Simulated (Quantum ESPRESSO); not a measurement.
# Monolayer Al2ZnS4: surface electronic structure, part 7 of 9

Wanted: the bands by layer, the work function or ionisation potential, and valence spectra of monolayer Al2ZnS4.

Quantum ESPRESSO 7.5; DFT, PBEsol, plane waves, ultrasoft GBRV pseudopotentials, scalar-relativistic (the session's first sound run).

So far, work function, upper face (eV): step 5 (planar potential and vacuum level) 6.73; step 9 (LDA ultrasoft GBRV, potentials gbrv-LDA-1.5) 6.93.

### Step 10. With LDA

Level of this step: DFT, LDA, plane waves, ultrasoft GBRV pseudopotentials, scalar-relativistic (Quantum ESPRESSO).

The run is repeated with LDA on the same cell, to see how much the levels hang on the functional.

File bands.in:

```
&control
  calculation = 'bands'
  prefix = 'pes'
  outdir = './tmp'
  pseudo_dir = './pp'
  verbosity = 'high'
  tefield = .true.
  dipfield = .true.
/
&system
  ibrav = 0
  nat = 7
  ntyp = 3
  ecutwfc = 40.0
  ecutrho = 200.0
  occupations = 'smearing'
  nbnd = 34
  smearing = 'fd'
  degauss = 0.00367
  edir = 3
  emaxpos = 0.98
  eopreg = 0.04
  eamp = 0.0
/
&electrons
  conv_thr = 7e-09
  mixing_beta = 0.3
  electron_maxstep = 120
  mixing_mode = 'local-TF'
  diago_full_acc = .true.
/
ATOMIC_SPECIES
S 32.0600 s_lda_v1.4.uspp.F.UPF
Zn 65.3800 zn_lda_v1.uspp.F.UPF
Al 26.9815 al_lda_v1.uspp.F.UPF
CELL_PARAMETERS angstrom
 3.688018000 0.000000000 0.000000000
 -1.844009000 3.193915790 0.000000000
 0.000000000 0.000000000 24.011671010
ATOMIC_POSITIONS crystal
S 0.666667140 0.333333750 0.681649660
Zn 0.333333880 0.666667160 0.656093360
S 0.333333180 0.666666530 0.548519470
Al 0.666666490 0.333333170 0.503625050
S -0.000000220 -0.000000190 0.445159240
Al -0.000000230 -0.000000210 0.353839360
S 0.666666430 0.333333120 0.315453810
K_POINTS crystal
48
 0.33333333 0.33333333 0.00000000 1
 0.31666667 0.31666667 0.00000000 1
 0.30000000 0.30000000 0.00000000 1
 0.28333333 0.28333333 0.00000000 1
 0.26666667 0.26666667 0.00000000 1
 0.25000000 0.25000000 0.00000000 1
 ! [... 40 more points ...]
 0.36666667 0.26666667 0.00000000 1
 0.35000000 0.30000000 0.00000000 1
```

Started as:

```
$ OMP_NUM_THREADS=1 mpirun -n 8 pw.x -nk 8 -in bands.in > bands.out
```

Log:

```text
[banner, memory and clock lines left out]
Program PWSCF v.7.5 starts

          URL

     Presently no symmetry can be used with electric field

     Atomic positions and unit cell read from directory:
     ./tmp/pes.save/

     G-vector sticks info

     bravais-lattice index     =            0
     lattice parameter (alat)  =       6.9693  a.u.
     unit-cell volume          =    1908.6904 (a.u.)^3
     number of atoms/cell      =            7
     number of atomic types    =            3
     number of electrons       =        50.00
     number of Kohn-Sham states=           34
     kinetic-energy cutoff     =      40.0000  Ry
     charge density cutoff     =     200.0000  Ry
     Exchange-correlation= SLA  PZ   NOGX NOGC
                           (   1   1   0   0   0   0   0)

     celldm(1)=   6.969344  celldm(2)=   0.000000  celldm(3)=   0.000000
     celldm(4)=   0.000000  celldm(5)=   0.000000  celldm(6)=   0.000000

     crystal axes: (cart. coord. in units of alat)
               a(1) = (   1.000000   0.000000   0.000000 )
               a(2) = (  -0.500000   0.866025   0.000000 )
               a(3) = (   0.000000   0.000000   6.510725 )

     reciprocal axes: (cart. coord. in units 2 pi/alat)
               b(1) = (  1.000000  0.577351 -0.000000 )
               b(2) = (  0.000000  1.154701  0.000000 )
               b(3) = (  0.000000 -0.000000  0.153593 )

     PseudoPot. # 1 for S  read from file:
     ./pp/s_lda_v1.4.uspp.F.UPF
     Pseudo is Ultrasoft + core correction, Zval =  6.0
     Generated by new atomic code, or converted to UPF format
     Using radial grid of  907 points,  6 beta functions with:
                l(1) =   0
                l(2) =   0
                l(3) =   1
                l(4) =   1
                l(5) =   2
                l(6) =   2
     Q(r) pseudized with  8 coefficients,  rinner =    1.300   1.300   1.300
                                                       1.300   1.300

     PseudoPot. # 2 for Zn read from file:
     ./pp/zn_lda_v1.uspp.F.UPF
     Pseudo is Ultrasoft, Zval = 20.0
     Generated by new atomic code, or converted to UPF format
     Using radial grid of  943 points,  6 beta functions with:
                l(1) =   0
                l(2) =   0
                l(3) =   1
                l(4) =   1
                l(5) =   2
                l(6) =   2
     Q(r) pseudized with  8 coefficients,  rinner =    1.100   1.100   1.100
                                                       1.100   1.100

     PseudoPot. # 3 for Al read from file:
     ./pp/al_lda_v1.uspp.F.UPF
     Pseudo is Ultrasoft + core correction, Zval =  3.0
     Generated by new atomic code, or converted to UPF format
     Using radial grid of  893 points,  3 beta functions with:
                l(1) =   0
                l(2) =   1
                l(3) =   2
     Q(r) pseudized with  8 coefficients,  rinner =    0.900   0.900   0.900
                                                       0.900   0.900

     atomic species   valence    mass     pseudopotential
     S                 6.00    32.06000     S ( 1.00)
     Zn               20.00    65.38000     Zn( 1.00)
     Al                3.00    26.98150     Al( 1.00)

     No symmetry found

                                    s                        frac. trans.

      isym =  1     identity

 cryst.   s( 1) = (     1          0          0      )
                  (     0          1          0      )
                  (     0          0          1      )

 cart.    s( 1) = (  1.0000000 -0.0000000  0.0000000 )
                  (  0.0000000  1.0000000  0.0000000 )
                  (  0.0000000  0.0000000  1.0000000 )

   Cartesian axes

     site n.     atom                  positions (alat units)
         1        S      tau(   1) = (   0.5000003   0.2886754   4.4380335  )
         2        Zn     tau(   2) = (   0.0000003   0.5773504   4.2716434  )
         3        S      tau(   3) = (  -0.0000001   0.5773499   3.5712594  )
         4        Al     tau(   4) = (   0.4999999   0.2886749   3.2789642  )
         5        S      tau(   5) = (  -0.0000001  -0.0000002   2.8983094  )
         6        Al     tau(   6) = (  -0.0000001  -0.0000002   2.3037508  )
         7        S      tau(   7) = (   0.4999999   0.2886748   2.0538330  )

   Crystallographic axes

     site n.     atom                  positions (cryst. coord.)
         1        S      tau(   1) = (  0.6666671  0.3333337  0.6816497  )
         2        Zn     tau(   2) = (  0.3333339  0.6666672  0.6560934  )
         3        S      tau(   3) = (  0.3333332  0.6666665  0.5485195  )
         4        Al     tau(   4) = (  0.6666665  0.3333332  0.5036251  )
         5        S      tau(   5) = ( -0.0000002 -0.0000002  0.4451592  )
         6        Al     tau(   6) = ( -0.0000002 -0.0000002  0.3538394  )
         7        S      tau(   7) = (  0.6666664  0.3333331  0.3154538  )

     number of k points=    48  Fermi-Dirac smearing, width (Ry)=  0.0037
                       cart. coord. in units 2pi/alat
        k(    1) = (   0.3333333   0.5773505   0.0000000), wk =   0.0416667
        k(    2) = (   0.3166667   0.5484830   0.0000000), wk =   0.0416667
        k(    3) = (   0.3000000   0.5196155   0.0000000), wk =   0.0416667
        k(    4) = (   0.2833333   0.4907480   0.0000000), wk =   0.0416667
        k(    5) = (   0.2666667   0.4618804   0.0000000), wk =   0.0416667
        k(    6) = (   0.2500000   0.4330129   0.0000000), wk =   0.0416667
        k(    7) = (   0.2333333   0.4041454   0.0000000), wk =   0.0416667
        k(    8) = (   0.2166667   0.3752779   0.0000000), wk =   0.0416667
        k(    9) = (   0.2000000   0.3464103   0.0000000), wk =   0.0416667
        k(   10) = (   0.1833333   0.3175428   0.0000000), wk =   0.0416667
        k(   11) = (   0.1666667   0.2886753   0.0000000), wk =   0.0416667
        k(   12) = (   0.1500000   0.2598077   0.0000000), wk =   0.0416667
        k(   13) = (   0.1333333   0.2309402   0.0000000), wk =   0.0416667
        k(   14) = (   0.1166667   0.2020727   0.0000000), wk =   0.0416667
        k(   15) = (   0.1000000   0.1732052   0.0000000), wk =   0.0416667
        k(   16) = (   0.0833333   0.1443376   0.0000000), wk =   0.0416667
[...]
cryst. coord.
[...]
k(   41) = (   0.4666667   0.0666667   0.0000000), wk =   0.0416667
        k(   42) = (   0.4500000   0.1000000   0.0000000), wk =   0.0416667
        k(   43) = (   0.4333333   0.1333333   0.0000000), wk =   0.0416667
        k(   44) = (   0.4166667   0.1666667   0.0000000), wk =   0.0416667
        k(   45) = (   0.4000000   0.2000000   0.0000000), wk =   0.0416667
        k(   46) = (   0.3833333   0.2333333   0.0000000), wk =   0.0416667
        k(   47) = (   0.3666667   0.2666667   0.0000000), wk =   0.0416667
        k(   48) = (   0.3500000   0.3000000   0.0000000), wk =   0.0416667

     Dense  grid:    91297 G-vectors     FFT dimensions: (  32,  32, 216)

     Smooth grid:    65061 G-vectors     FFT dimensions: (  30,  30, 192)

     Dynamical RAM for                 wfc:       4.23 MB

     Dynamical RAM for     wfc (w. buffer):       4.23 MB

     Dynamical RAM for           str. fact:       4.18 MB

     Dynamical RAM for           local pot:       0.00 MB

     Dynamical RAM for          nlocal pot:      13.44 MB

     Dynamical RAM for                qrad:       3.41 MB

     Dynamical RAM for          rho,v,vnew:       9.24 MB

     Dynamical RAM for           G-vectors:       5.72 MB

     Dynamical RAM for          h,s,v(r/c):       0.21 MB

     Dynamical RAM for          <psi|beta>:       0.06 MB

     Dynamical RAM for                 psi:       8.46 MB

     Dynamical RAM for                hpsi:       8.46 MB

     Dynamical RAM for                spsi:       8.46 MB

     Dynamical RAM for      wfcinit/wfcrot:       8.49 MB

     Dynamical RAM for           addusdens:      34.30 MB

     The potential is recalculated from file :
     ./tmp/pes.save/charge-density

     negative rho (up, down):  4.279E-04 0.000E+00

     Adding external electric field

     Computed dipole along edir(3) :
        Elec. dipole          0.7910 Ry au,          2.0105 Debye
        Ion. dipole           0.7884 Ry au,          2.0038 Debye
        Dipole               -0.4006 Ry au,         -1.0183 Debye
        Dipole field         -0.0026 Ry au,

        Potential amp.        0.2298 Ry
        Total length         43.5605 bohr

     Starting wfcs are   37 randomized atomic wfcs

     Band Structure Calculation
     Davidson diagonalization with overlap

     Computing kpt #:     1  of     6 on this pool
     c_bands:  1 eigenvalues not converged

     Computing kpt #:     2  of     6 on this pool
     c_bands:  1 eigenvalues not converged

     Computing kpt #:     3  of     6 on this pool

     Computing kpt #:     4  of     6 on this pool

     Computing kpt #:     5  of     6 on this pool

     Computing kpt #:     6  of     6 on this pool

     ethr =  1.40E-11,  avg # of iterations = 90.7

     End of band structure calculation

          k = 0.3333 0.5774 0.0000 (  8187 PWs)   bands (ev):

  -123.5686 -78.2157 -78.1889 -78.1889 -13.9789 -13.2898 -12.5897 -10.9098
    -7.6096  -6.8676  -6.4116  -5.7876  -5.6678  -5.6340  -5.5319  -5.4665
    -5.0572  -4.9518  -4.4504  -3.9284  -3.4114  -3.3214  -2.3752  -1.9060
     0.0198   2.2350   2.5805   2.9102   4.8923   5.2056   5.4526   5.4873
     5.7341   6.8310

          k = 0.3167 0.5485 0.0000 (  8155 PWs)   bands (ev):

  -123.5686 -78.2157 -78.1890 -78.1889 -13.9858 -13.2967 -12.5912 -10.9139
    -7.6186  -6.8600  -6.3805  -5.7862  -5.6682  -5.6345  -5.5347  -5.4678
    -5.0796  -4.9301  -4.4376  -3.9152  -3.4612  -3.2613  -2.3493  -1.9047
     0.0177   2.2132   2.5764   2.9343   4.7779   5.2136   5.3154   5.5493
     5.7793   6.7190

          k = 0.3000 0.5196 0.0000 (  8179 PWs)   bands (ev):

  -123.5686 -78.2157 -78.1890 -78.1889 -14.0079 -13.3189 -12.5952 -10.9274
    -7.6336  -6.8347  -6.2929  -5.7855  -5.6718  -5.6378  -5.5383  -5.4750
    -5.1241  -4.8874  -4.3952  -3.8718  -3.5274  -3.1638  -2.2772  -1.9016
     0.0113   2.1784   2.5461   2.9996   4.6011   5.1015   5.1869   5.5766
     5.8004   6.4845

          k = 0.2833 0.4907 0.0000 (  8191 PWs)   bands (ev):

  -123.5686 -78.2157 -78.1890 -78.1889 -14.0467 -13.3584 -12.6014 -10.9513
    -7.6373  -6.7872  -6.1623  -5.7876  -5.6819  -5.6458  -5.5391  -5.4852
    -5.1742  -4.8413  -4.3188  -3.8135  -3.5631  -3.0596  -2.1721  -1.8927
     0.0001   2.1515   2.5057   3.0680   4.4476   4.8868   5.1129   5.5736
     5.7593   6.2469

          k = 0.2667 0.4619 0.0000 (  8187 PWs)   bands (ev):

[...]
5.6718   6.0211

          k = 0.2500 0.4330 0.0000 (  8207 PWs)   bands (ev):

[...]
5.6122   5.8257

          k = 0.2333 0.4041 0.0000 (  8199 PWs)   bands (ev):

[...]
5.6014   5.6988

          k = 0.2167 0.3753 0.0000 (  8195 PWs)   bands (ev):

[...]
5.5493   5.6801

          k = 0.2000 0.3464 0.0000 (  8203 PWs)   bands (ev):

[...]
5.5121   5.6685

          k = 0.1833 0.3175 0.0000 (  8177 PWs)   bands (ev):

[...]
5.4721   5.6049

          k = 0.1667 0.2887 0.0000 (  8163 PWs)   bands (ev):

[...]
5.3716   5.5622

          k = 0.1500 0.2598 0.0000 (  8155 PWs)   bands (ev):

[...]
5.2541   5.5546

          k = 0.1333 0.2309 0.0000 (  8133 PWs)   bands (ev):

[...]
5.1824   5.5325

          k = 0.1167 0.2021 0.0000 (  8121 PWs)   bands (ev):

[...]
k = 0.1000 0.1732 0.0000 (  8103 PWs)   bands (ev):

[...]
k = 0.0833 0.1443 0.0000 (  8103 PWs)   bands (ev):

[...]
k = 0.4667 0.3464 0.0000 (  8153 PWs)   bands (ev):

[...]
5.4246   6.3522

          k = 0.4500 0.3753 0.0000 (  8165 PWs)   bands (ev):

[...]
5.5531   6.4968

          k = 0.4333 0.4041 0.0000 (  8185 PWs)   bands (ev):

[...]
5.7636   6.4539

          k = 0.4167 0.4330 0.0000 (  8175 PWs)   bands (ev):

[...]
5.9709   6.3202

          k = 0.4000 0.4619 0.0000 (  8177 PWs)   bands (ev):

[...]
6.0924   6.2088

          k = 0.3833 0.4907 0.0000 (  8181 PWs)   bands (ev):

[...]
6.1325   6.1661

          k = 0.3667 0.5196 0.0000 (  8181 PWs)   bands (ev):

  -123.5686 -78.2157 -78.1890 -78.1889 -14.0007 -13.3108 -12.5966 -10.9232
    -7.6626  -6.8501  -6.2955  -5.7746  -5.6720  -5.6213  -5.5495  -5.4543
    -5.0883  -4.9229  -4.4076  -3.9004  -3.5228  -3.1614  -2.2718  -1.8901
     0.0130   2.0736   2.6706   2.9182   4.3496   5.0514   5.2768   5.6562
     6.0212   6.3543

          k = 0.3500 0.5485 0.0000 (  8167 PWs)   bands (ev):

  -123.5686 -78.2157 -78.1890 -78.1889 -13.9848 -13.2956 -12.5914 -10.9134
    -7.6227  -6.8616  -6.3808  -5.7845  -5.6683  -5.6319  -5.5374  -5.4643
    -5.0727  -4.9376  -4.4383  -3.9198  -3.4595  -3.2618  -2.3482  -1.9035
     0.0180   2.1948   2.6007   2.9211   4.7139   5.2205   5.3768   5.5009
     5.8389   6.6314

     XML data file, pseudopotentials, collected wavefunctions

                                        0.00s GPU  (     638 calls)
```

Wall time 90 s (8 MPI ranks of Arm Neoverse N1, shared host).

A(k,E), total over k along the path and E. Zero: Fermi level.

Ten even steps from '_' (0.1 eV⁻¹) to '@' (9.3 eV⁻¹), each cell a mean:
```
::::....::----....::--::..::::::..__....____________..----::
::::::::..__..::::....::::::..........__......__..::::__..::
______........__....__________________..............__....__
____________________..______........______........__..______
____________________..--====..______....__________..________
__________________..::::..::::....______..........__________
......................______....__..::......::::............
____________..::::--..........::::....::::::....____________
__________..____..______________..____________......________
________..____..__________________..________________..______
..::::::......__....::------::::..::--::........____..::::..
::::..____..::----::::--==--::..______..::::::::--::....::::
____....::::--::::::--::::::--====::..______________....____
--::..::::::..__..::::............--==--::..__________..::--
::----::::....::::....------::::..____::----------------::::
....::::......::::..::..__..::..::----::..--------::........
::::::::::::::::::--::......::--::....::::::------::::::::::
==----::::--------..............----::::::::------==========
%%%%%%@@@@%%****++++++++++++++++++************++****##%%%%%%
::::------======------======------==++++====------------::::
::........______________________________....____________..::
......____............................______................
```
Columns: k along the path (Å⁻¹) from 0 to 2.69; rows upwards: E (eV) from -7.7 to 2.44.

Peaks of A(k,E) at the labelled points: for each region the eleven nearest the zero at most, each over 6 % of that point's highest, and the highest may be left out; weight and spread sum the levels within three half widths or 0.3 eV, so near peaks share levels. Peaks of the spectral function, the first 40 of 106 rows:

```tsv
point	weight on	E (eV)	A (1/eV)	weight near the peak	rms spread of levels (eV)
K	total	-5.6	6.148	2	0.053
K	total	-5.54	6.091	2	0.053
K	total	-5	4.364	1	0
K	total	-4.48	4.331	1	0
K	total	-3.92	6.236	2	0.045
K	total	-2.94	4.148	1	0
K	total	-2.46	4.146	1	0
K	total	-0.54	4.012	1	0
K	total	1.68	4.251	1	0
K	total	2.02	4.406	1	0
K	total	2.36	4.229	1	0
K	top	-6.06	7.249	3.141	0.108
K	top	-5.52	4.256	1.172	0.043
K	top	-4.48	2.712	0.664	0
K	top	-3.88	0.636	0.137	0.018
K	top	-2.94	3.401	0.85	0
K	top	-2.46	0.975	0.216	0
K	top	-0.54	3.8	0.954	0
K	middle	-6.98	0.405	0.054	0
K	middle	-6.2	3.359	1.246	0.087
K	middle	-5.62	2.561	0.644	0.029
K	middle	-5	2.104	0.503	0
K	middle	-4.48	1.216	0.267	0
K	middle	-3.9	3.252	1.007	0.044
K	middle	-2.94	0.581	0.122	0
K	middle	-2.46	2.238	0.554	0
K	middle	1.68	0.897	0.189	0
K	middle	2.02	2.583	0.626	0
K	middle	2.36	1.168	0.258	0
K	bottom	-6.96	3.689	0.93	0
K	bottom	-6.2	1.089	0.392	0.089
K	bottom	-5.62	0.355	0.081	0.042
K	bottom	-5	1.695	0.42	0
K	bottom	-4.48	0.244	0.033	0
K	bottom	-3.96	2.618	0.729	0.035
K	bottom	1.68	2.985	0.729	0
K	bottom	2.02	1.183	0.221	0
K	bottom	2.36	2.899	0.711	0
Γ	total	-4.26	8.098	2	0
Γ	total	-3.52	4.302	1	0
```

Levels are drawn here with a half width of 0.08 eV, so heights of A(k,E) don't compare between steps with other widths.

[end of part 7 of 9]

[Logs are printed without paths, hosts, clocks, repeated set-up lines and the standing remarks that a program may print on its own settings, such as how far it seeks lower states.]

[Hosts, paths, dates, database ids (printed as entryN), source tags and the programs' standing remarks are cut or masked in the printed files.]

[Maps of the electrostatic potential energy from the unnamed code leave out the sawtooth potential of an applied field or a dipole correction, so their vacuum need not be flat; work functions include it.]
